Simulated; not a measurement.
# A low-energy model for TiS2 (P-3m1): bands, U and J, part 2 of 3

How strongly is the local Coulomb interaction screened in TiS2 (P-3m1)?

Non-magnetic LDA, then constrained RPA, plane waves, PAW.

So far: Set-up; LDA bands and orbital weights.

The database entry behind the starting cell is an old determination (1949), so it need not match the best structure at ambient conditions.

**3. Constrained RPA: Ti t2g + anion p, bands v6 to c3, 6×6×4 mesh, medium accuracy**

Constrained RPA screens the interaction with every transition except those inside the target bands, which a later many-body model would treat itself.

This step: constrained RPA on LDA, plane waves, PAW.

The input, input.yaml:

```yaml
crystal:
  lattice:
    - [2.41264834, 0.0, -2.41264834]
    - [-2.41264834, 2.41264834, 0.0]
    - [3.28800978, 3.28800978, 3.28800978]
  atoms:
    - { symbol: Ti, position: [0.0, 0.0, 0.0] }
    - { symbol: S, position: [0.3333333333, 0.6666666667, 0.25] }
    - { symbol: S, position: [0.6666666667, 0.3333333333, 0.75] }
kpoints:
  mp_grid: { grid: [12, 12, 4] }
hamiltonian:
  xc: lda
scf:
  occupations: { method: gaussian, width: 0.08 }
  n_extra_bands: 19
  max_iter: 150
  lower_state_search: "off"
output:
  crpa:
    kmesh: [6, 6, 4]
    target_bands: [v6, c3]
    projections:
      - { species: Ti, l: d, shell: 3, orbitals: [dxz, dyz, dxy] }
      - { species: S, l: p, shell: 3 }
  local_orbitals:
    kmesh: [6, 6, 4]
    orbitals:
      - { species: Ti, l: d, shell: 3, orbitals: [dxz, dyz, dxy] }
      - { species: S, l: p, shell: 3 }
    window: { bands: [v6, c3] }
    seedname: lo
```

The run is started by

```
dft run input.yaml --threads 8 --pin off --max-ram 14745MiB --backend cpu --events-out ev --progress --plain --runs-dir out
```

Numbers of over 12 decimals in the logs are rounded to 6 here.

What it wrote:

```text
[...]
Crystal: 3 atoms, lattice volume = 57.417 Å³
Basis set: ecut = 420 eV, 1123 PW (Γ)
Bands: 31, of which v1, the nominal top of the filled ones, is band 12 counted from 1 (11 counted from 0)
Symmetry: 12 space group operations
[...]
k-points: 69 of 576
[...]
SCF iter   1: F=—  HF=-4193.412253 eV  |F-HF|=—  |Δ(HF+E_count)|=         —  Δρ=7.01e-3  dr2=4.26e-2  ethr=1.77e-3  ⟨swp⟩=5.0  Hψ=10076  notcnv=0  defer=421
[...]
SCF iter   7: F=-4193.406062 eV  HF=-4193.406062 eV  |F-HF|=4.03e-8  |Δ(HF+E_count)|=   2.08e-7  Δρ=5.75e-6  dr2=5.04e-8  ethr=4.17e-10  ⟨swp⟩=6.9  Hψ=10430  notcnv=0
SCF 1 converged in 7 iterations: F = -4193.406062 eV  dr2 = 5.04e-8
[...]
NSCF: frozen V_eff on 27 k-points
[...]
cRPA screening: q 1/144
cRPA screening: q 2/144
cRPA screening: q 4/144 (q-point 3)
cRPA screening: q 5/144
cRPA screening: q 7/144 (q-point 6)
cRPA screening: q 9/144 (q-point 7)
cRPA screening: q 11/144 (q-point 8)
cRPA screening: q 13/144 (q-point 9)
cRPA screening: q 15/144 (q-point 10)
cRPA screening: q 17/144 (q-point 11)
cRPA screening: q 19/144 (q-point 12)
cRPA screening: q 21/144 (q-point 13)
cRPA screening: q 22/144 (q-point 14)
cRPA screening: q 24/144 (q-point 15)
cRPA screening: q 25/144
cRPA screening: q 27/144 (q-point 26)
cRPA screening: q 29/144 (q-point 27)
cRPA screening: q 31/144 (q-point 28)
cRPA screening: q 33/144 (q-point 29)
cRPA screening: q 35/144 (q-point 30)
cRPA screening: q 37/144 (q-point 31)
cRPA screening: q 39/144 (q-point 32)
cRPA screening: q 41/144 (q-point 33)
cRPA screening: q 43/144 (q-point 34)
cRPA screening: q 45/144 (q-point 35)
cRPA screening: q 47/144 (q-point 36)
cRPA screening: q 49/144 (q-point 37)
cRPA screening: q 51/144 (q-point 38)
[...]
cRPA screening: q 131/144 (q-point 80)
cRPA screening: q 133/144 (q-point 81)
cRPA screening: q 135/144 (q-point 82)
cRPA screening: q 137/144 (q-point 83)
cRPA screening: q 139/144 (q-point 84)
cRPA screening: q 141/144 (q-point 85)
cRPA screening: q 142/144 (q-point 86)
cRPA screening: q 144/144 (q-point 87)
SCF converged after 7 iterations
Free energy (F): -4193.406062 eV
[...]
Internal energy: -4193.403856 eV  (E = F + TS)
E sigma→0 (E₀):  -4193.404959 eV
Entropy (-TS):   -0.002206 eV (-0.735 meV/atom)
Fermi energy:    7.549717 eV
[...]
--- Band table (eV; the first three rows and the last of 69) ---
  k-point 0: bands = [... 8 lower, 4.8014, 7.5603, 7.6601, 7.6601, 7.9954, 7.9954, 8.3889, 11.0094, ... 15 higher]
  k-point 1: bands = [... 8 lower, 4.8237, 6.3588, 7.5675, 7.5675, 7.9866, 7.9866, 8.8403, 11.1634, ... 15 higher]
  k-point 2: bands = [... 8 lower, 4.8468, 5.0620, 7.4801, 7.4801, 7.9762, 7.9762, 9.0043, 11.3187, ... 15 higher]
  k-point 68: bands = [... 8 lower, 3.7310, 4.5153, 5.3845, 5.3845, 8.6640, 8.9630, 8.9630, 11.2080, ... 15 higher]
--- cRPA (band scheme, projected local orbitals): target bands 7..15 (1-based), 9 Wannier function(s), 6×6×4 mesh, 30 bands' worth read of 35 solved, ecut_chi 136.0 eV, v(q+G=0) probe_charge, pair densities all_electron ---
  bands read: the sum over 30 bands ends inside a degenerate multiplet in 2 slots, whose members it reads at an even weight; the widest, k=58: bands 30 to 31 (counted from 1) at 1/2 each
  χ-basis size per q: N_G = 204..221
  window electrons = 12.0000, filled by tetrahedron_uncorrected; constrained ε̄⁻¹(q = 0, 0) head = 0.221657; min gauge Gram eig = 0.4450
  Kanamori averages over each shell's own Wannier functions (sites counted from 0, functions from 1):
  Each shell's averages of U are screened by what lies outside the whole window alone: parameters of one model of all the shells.
    Site 0, 3D, 3 of 5 d orbitals (Wannier functions 1, 2, 3; wannier90's mr 2, 3, 5):
      screened: U = 4.4486 eV, U' = 3.5242 eV, J = 0.4564 eV
      screened, to within: U = 6.5e-3 eV, U' = 6.5e-3 eV, J = 6.2e-4 eV
      bare: V = 15.9585 eV, V' = 14.7856 eV, J = 0.5764 eV
    Site 1, 3P, 3 of 3 p orbitals (Wannier functions 4, 5, 6; wannier90's mr 1, 2, 3):
      screened: U = 3.8380 eV, U' = 2.9282 eV, J = 0.3686 eV
      screened, to within: U = 4.2e-3 eV, U' = 4.2e-3 eV, J = 5.4e-4 eV
      bare: V = 11.7095 eV, V' = 10.1959 eV, J = 0.5840 eV
    Site 2, 3P, 3 of 3 p orbitals (Wannier functions 7, 8, 9; wannier90's mr 1, 2, 3):
      screened: U = 3.8380 eV, U' = 2.9282 eV, J = 0.3686 eV
      screened, to within: U = 4.2e-3 eV, U' = 4.2e-3 eV, J = 5.4e-4 eV
      bare: V = 11.7095 eV, V' = 10.1959 eV, J = 0.5840 eV
  Hermiticity witness max|P − P†| over intra, direct and exchange elements: 6.22e-15 eV (screened), 1.56e-17 eV (bare)
  Reality witness max|Im| over intra, direct and exchange elements: 4.45e-13 eV (screened), 9.40e-13 eV (bare)
```

The job ended after 10 min (8 threads of Arm Neoverse V1, shared host; peak memory 0.75 GiB; 75 min of CPU time).

This step gave:

```
U                                                 : 4.449 eV
U prime (inter-orbital)                           : 3.524 eV
J                                                 : 0.4564 eV
bare V                                            : 15.96 eV
bare J                                            : 0.5764 eV
stated bound on U                                 : 0.006420 eV
U over bare V                                     : 0.2788
electrons in the window                           : 12.00
head of the constrained inverse dielectric matrix : 0.2217
least eigenvalue of the projection's overlap      : 0.4450
target functions                                  : 9
bands in the sums                                 : 30
r.m.s. miss of the model bands                    : 0.007989 eV
width of the target bands                         : 7.399 eV
weight of the projected orbitals in the window    : 0.9541
```

On the Ti t2g shell, screening brings the on-site interaction from 16.0 eV down to U = 4.45 eV.

Kanamori averages over each shell's functions. Crpa shells, by row:

```
site  element  shell  orbitals  U (eV)  U' (eV)  J (eV)  bare V (eV)  bare V' (eV)  bare J (eV)  bound on U (eV)
   1       Ti     3D         3   4.449    3.524  0.4564        15.96         14.79       0.5764          0.00642
   2        S     3P         3   3.838    2.928  0.3686        11.71          10.2        0.584         0.004189
   3        S     3P         3   3.838    2.928  0.3686        11.71          10.2        0.584         0.004189
```

Density-density elements U_iijj, eV. U matrix, by row:

```
orbital  Ti1 dxz  Ti1 dyz  Ti1 dxy  S2 pz  S2 px  S2 py  S3 pz  S3 px  S3 py
Ti1 dxz    4.449    3.524    3.524  1.264  1.264  1.701  0.572  0.579  0.582
Ti1 dyz    3.524    4.449    3.524  1.421  1.379  1.958  0.572  0.582  0.579
Ti1 dxy    3.524    3.524    4.449  1.379  1.421  1.958  0.581  0.593  0.593
  S2 pz    1.264    1.421    1.379  3.838  2.928  2.928  0.704  0.751    0.7
  S2 px    1.264    1.379    1.421  2.928  3.838  2.928  0.751  0.819  0.751
  S2 py    1.701    1.958    1.958  2.928  2.928  3.838    0.7  0.751  0.704
  S3 pz    0.572    0.572    0.581  0.704  0.751    0.7  3.838  2.928  2.928
  S3 px    0.579    0.582    0.593  0.751  0.819  0.751  2.928  3.838  2.928
  S3 py    0.582    0.579    0.593    0.7  0.751  0.704  2.928  2.928  3.838
```

Exchange elements U_ijji, eV. J matrix, by row:

```
orbital  Ti1 dxz  Ti1 dyz  Ti1 dxy  S2 pz  S2 px  S2 py  S3 pz  S3 px  S3 py
Ti1 dxz        -    0.456    0.456  0.004  0.004  0.071      0      0      0
Ti1 dyz    0.456        -    0.456  0.032  0.007  0.121      0      0      0
Ti1 dxy    0.456    0.456        -  0.007  0.032  0.121      0  0.001  0.001
  S2 pz    0.004    0.032    0.007      -  0.369  0.369  0.001  0.005  0.001
  S2 px    0.004    0.007    0.032  0.369      -  0.369  0.005  0.013  0.005
  S2 py    0.071    0.121    0.121  0.369  0.369      -  0.001  0.005  0.001
  S3 pz        0        0        0  0.001  0.005  0.001      -  0.369  0.369
  S3 px        0        0    0.001  0.005  0.013  0.005  0.369      -  0.369
  S3 py        0        0    0.001  0.001  0.005  0.001  0.369  0.369      -
```

Projected local orbitals of the target window. Electronic bands along the path, in eV, zero at the Fermi level; # counts the bands kept:

```
    point     #3     #4     #5     #6     #7    #8    #9
        Γ  -2.75   0.01   0.11   0.11   0.45  0.45  0.84
  halfway  -2.90  -2.58  -1.20  -0.76   0.41  1.41  1.56
        M  -2.91  -2.65  -2.60  -1.56   0.17  1.48  1.88
  halfway  -2.98  -2.85  -2.57  -2.25   0.88  1.51  1.80
        K  -4.10  -2.62  -2.62  -2.31   1.09  1.75  1.75
  halfway  -3.28  -2.60  -1.99  -0.89   0.65  1.51  1.69
        Γ  -2.75   0.01   0.11   0.11   0.45  0.45  0.84
  halfway  -2.73  -1.19   0.02   0.02   0.44  0.44  1.29
        A  -2.70  -2.49  -0.07  -0.07   0.43  0.43  1.45
  halfway  -2.62  -2.57  -1.34  -1.20   0.38  1.48  1.94
        L  -2.79  -2.79  -1.22  -1.21  -0.11  1.47  1.85
  halfway  -2.93  -2.91  -2.14  -1.63   0.54  1.52  1.67
        H  -3.82  -3.03  -2.17  -2.17   1.11  1.41  1.41
  halfway  -2.72  -2.33  -2.06  -1.31   0.85  1.17  1.95
        A  -2.70  -2.49  -0.07  -0.07   0.43  0.43  1.45
jump to L  -2.79  -2.79  -1.22  -1.21  -0.11  1.47  1.85
  halfway  -2.88  -2.71  -1.86  -1.38   0.08  1.48  1.86
        M  -2.91  -2.65  -2.60  -1.56   0.17  1.48  1.88
jump to H  -3.82  -3.03  -2.17  -2.17   1.11  1.41  1.41
  halfway  -4.11  -2.62  -2.38  -2.38   1.11  1.56  1.56
        K  -4.10  -2.62  -2.62  -2.31   1.09  1.75  1.75
```

The same for Kohn-Sham, solved directly:

```
point     #3     #4     #5     #6     #7    #8    #9
    Γ  -2.75   0.01   0.11   0.11   0.45  0.45  0.84
    M  -2.91  -2.65  -2.60  -1.56   0.17  1.48  1.88
    K  -4.10  -2.62  -2.62  -2.31   1.09  1.75  1.75
    Γ  -2.75   0.01   0.11   0.11   0.45  0.45  0.84
    A  -2.70  -2.49  -0.07  -0.07   0.43  0.43  1.45
    L  -2.79  -2.79  -1.22  -1.21  -0.11  1.47  1.85
    H  -3.82  -3.03  -2.17  -2.17   1.11  1.41  1.41
    A  -2.70  -2.49  -0.07  -0.07   0.43  0.43  1.45
    L  -2.79  -2.79  -1.22  -1.21  -0.11  1.47  1.85
    M  -2.91  -2.65  -2.60  -1.56   0.17  1.48  1.88
    H  -3.82  -3.03  -2.17  -2.17   1.11  1.41  1.41
    K  -4.10  -2.62  -2.62  -2.31   1.09  1.75  1.75
```

The first set of electronic bands as a text plot (rows in eV):

```
    1.9 |     ********** *          *********     *****  ****   *
    1.6 |   ********* ******     ***   ***********     *********
    1.2 |  **        **    **   *    **        *******       ****
    0.9 |**        **  **   ****    *         * ***** *
    0.6 |****     *      *****     ****      *       ***
    0.3 |    *****            *****    *    *           *   *
    0.0 |***                *******     ****            ****
   -0.3 |** *                * *   *                   *
   -0.6 |  *               **       *                 **
   -0.9 | * *             * *   *   ***
   -1.2 |    *           *             *****        ***  **
   -1.5 |  *  ****      *  *         ****   *      * *    ***
   -1.8 |              *         *  *       **   **  **
   -2.1 |   *  *  *** *   *        *  *      *****  *  *   * *
   -2.4 |    *********  ****      *   *           ***   *   * ***
   -2.8 |****    ******* * *********** ******     * ********* * *
   -3.1 | **    *  *   **   *      *         *****     *   ***
   -3.4 |   ** *       ** **        * *               *
   -3.7 |     ***** * *  **        ***        ***   *****   *
   -4.0 |    *     *******        *   **                   * ** *
   -4.3 |    *       * ** *      *      **   **** ***    **  ****
   -4.6 |     *     * *    *           ** *** * ****
   -4.9 |  **  *   *            *        *   *
   -5.2 |**     ***         ****          ***            ****
         Γ      M    K        Γ   A       L    H       A|L M|H  K
```

Onsite levels, by row:

```
orbital  level less Fermi level (eV)
Ti1 dxz                       0.4179
Ti1 dyz                       0.4179
Ti1 dxy                       0.4179
  S2 pz                       -2.456
  S2 px                       -2.456
  S2 py                       -2.456
  S3 pz                       -2.456
  S3 px                       -2.456
  S3 py                       -2.456
```

Largest distinct elements between sites. Hoppings, by row:

```
   from       to      cell  distance (Å)   t (eV)
Ti1 dyz    S2 py   -1 -1 0         2.431  -0.8416
  S2 px    S3 px   -1 1 -1         4.861   0.6102
Ti1 dxz  Ti1 dxz     1 0 0         3.412  -0.4125
  S3 px    S2 px     0 0 0         3.462   0.3746
  S3 py    S2 py     0 0 1         3.462   0.3029
  S2 px    S2 px    0 -1 0         3.412   0.2663
  S2 py    S2 px     0 1 0         3.412  -0.2612
  S3 py    S3 px     0 1 0         3.412  -0.1394
  S2 py    S3 pz     0 1 0         3.462   0.1317
Ti1 dyz  Ti1 dyz     0 1 0         3.412   0.1211
Ti1 dxz    S3 py  -2 -1 -1         4.189    0.096
  S2 py  Ti1 dxy    0 -1 0         5.403   0.0933
```

(Part 2 of 3 ends here.)

[Paths, hosts, dates, memory and timing lines, banners, echoed tables and standing remarks are left out of the program output.]

[Logs are printed without paths, hosts, clocks, repeated set-up lines and the standing remarks that a program may print on its own settings, such as how far it seeks lower states.]

[Runs of the session that timed out or met a known fault of the program may be left out.]

[Hosts, paths, dates, database ids (printed as entryN), source tags and the programs' standing remarks are cut or masked in the printed files.]
